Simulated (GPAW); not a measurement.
## BN (P6_3/mmc): changed settings of a GW run in GPAW

A base run on BN (P6_3/mmc), then changed inputs.

Method: PBE and many-body steps on it, plane waves, in GPAW 26.7.0.

Most raw output is cut from this account.

The database entry behind the starting cell differs from later determinations by our own check (about 0.3 % short, minor phase), so it need not match the best structure at ambient conditions.

## Step 1: Set-up

The structure is hexagonal, space group P6_3/mmc (No. 194). The conventional cell has a = 2.498 Å, b = 2.498 Å, c = 6.636 Å, α = 90.00°, β = 90.00°, γ = 120.00°. B has 3 N at 1.44 Å nearest. N has 3 B at 1.44 Å nearest. Farther neighbours and most contacts between anions are not listed.

Structure file:

```
B N
1.0
     2.49824    0.00000    0.00000
    -1.24912    2.16354    0.00000
     0.00000    0.00000    6.63570
B N
2 2
Direct
  0.33333 0.66667 0.25000
  0.66667 0.33333 0.75000
  0.33333 0.66667 0.75000
  0.66667 0.33333 0.25000
```

The cell and positions come from the Crystallography Open Database and are kept as given unless a step says otherwise.

## Step 2: Base

This step: GPAW 26.7.0; G0W0 on PBE, plane waves, PAW.

G0W0 replaces the xc potential by the self-energy, built once from these orbitals. Only a window of levels is corrected, while the sums run over the empty bands that the input names.

File run.py:

```python
import json
import numpy as np
from gpaw.mpi import world
from gpaw.response.g0w0 import G0W0

gw = G0W0('full.gpw',
    filename='gw',
    kpts=[0, 16, 21],
    bands=(6, 10),
    ecut=90,
    nbands=69,
    integrate_gamma='WS',
    ppa=True)
gw.calculate()
res = {mode: {k: v for k, v in r.items() if k != 'sigma_eskwn'}
       for mode, r in gw.all_results.items()}

if world.rank == 0:
    with open('result.json', 'w') as f:
        json.dump(res, f, default=lambda x: x.tolist())
```

Command:

```sh
> mpirun -n 8 gpaw python run.py
```

The job ended after 21 s (8 MPI ranks of Intel Xeon 6975P-C (Granite Rapids), shared host; peak memory 2 GiB).

This step gave:

```
G0W0 gap on the points computed              : 5.734 eV
least direct G0W0 gap on the computed points : 6.240 eV
Z at the valence top                         : 0.8110
Z at the conduction bottom                   : 0.8413
starting gap on the mesh                     : 4.281 eV
k of the valence top                         : 0.3333, 0.3333, 0.5
k of the conduction bottom                   : 0.5, 0.5, 0
```

The gap on the mesh goes from 4.28 eV to 5.73 eV, a correction of +1.45 eV.

## Step 3: Fit frequency of the plasmon pole

Changes to run.py since step 2:

```diff
@@ -9,6 +9,7 @@
     bands=(6, 10),
-    ecut=90,
-    nbands=69,
+    ecut=120,
+    nbands=107,
     integrate_gamma='WS',
-    ppa=True)
+    ppa=True,
+    E0=50.0)
 gw.calculate()
```

Command:

```sh
> mpirun -n 8 gpaw python run.py
```

The job ended after 44 s (8 MPI ranks; peak memory 2.1 GiB).

This step gave:

```yaml
g0w0_gap_on_the_points_computed: 5.807 eV
least_direct_g0w0_gap_on_the_computed_points: 6.309 eV
z_at_the_valence_top: 0.8184
z_at_the_conduction_bottom: 0.8493
starting_gap_on_the_mesh: 4.281 eV
k_of_the_valence_top: 0.3333, 0.3333, 0.5
k_of_the_conduction_bottom: 0.5, 0.5, 0
```

Against G0W0 in GPAW (6×6×4 mesh, 69 bands, screening to 90 eV, Godby-Needs plasmon pole), the gap moves by +0.073 eV.

## Step 4: Point off the mesh

Changes to run.py since step 3:

```diff
@@ -7,3 +7,3 @@
     filename='gw',
-    kpts=[0, 16, 21],
+    kpts=[[0.137, 0.291, 0]],
     bands=(6, 10),
@@ -12,4 +12,3 @@
     integrate_gamma='WS',
-    ppa=True,
-    E0=50.0)
+    ppa=True)
 gw.calculate()
```

Command:

```sh
> mpirun -n 8 gpaw python run.py
```

Elapsed: 12 s, on 8 MPI ranks; peak memory 1.2 GiB.

The run stopped with an error after 12 s.

The program's words: ValueError: Could not find k-point: [0.137, 0.291, 0]

The fault put into this input: point off the mesh.

## Step 5: The runs together

Times are wall times on 8 MPI ranks of Intel Xeon 6975P-C (Granite Rapids), shared host, good to a factor of about two.

```
                              run   mesh  bands  screening cutoff (eV)  DFT gap (eV)  gap on the mesh (eV)  direct (eV)  time
                             base  6×6×4     69                     90         4.281                 5.734        6.240  21 s
fit frequency of the plasmon pole  6×6×4    107                    120         4.281                 5.807        6.309  44 s
```

## Step 6: What came out

```json
{
  "base": "5.734 eV",
  "fit frequency of the plasmon pole": "5.807 eV",
  "known limits": "not at the basis limit; coarse k mesh"
}
```

Fit frequency of the plasmon pole: +0.073 eV against base (keys changed: ecut_chi, nbands and E0; the shift is their joint effect). Bands and cutoff are finite, so the gap is not at the basis limit. The miss can reach some tenths of an eV and take either sign; the mesh is an error of its own. These stock PAW sets were not made for GW. In the G0W0 runs levels were corrected at 3 k points alone, so a gap called «on the mesh» is the least over those, and an edge elsewhere would be missed. The 6×6×4 mesh is coarse for this cell, which bears on the long-range parts of exchange and screening.

[Paths, hosts, dates, memory and timing lines, banners, echoed tables and standing remarks are left out of the program output.]

[Logs are printed without paths, hosts, clocks, repeated set-up lines and the standing remarks that a program may print on its own settings, such as how far it seeks lower states.]

[Runs of the session that timed out or met a known fault of the program may be left out.]

[Hosts, paths, dates, database ids (printed as entryN), source tags and the programs' standing remarks are cut or masked in the printed files.]
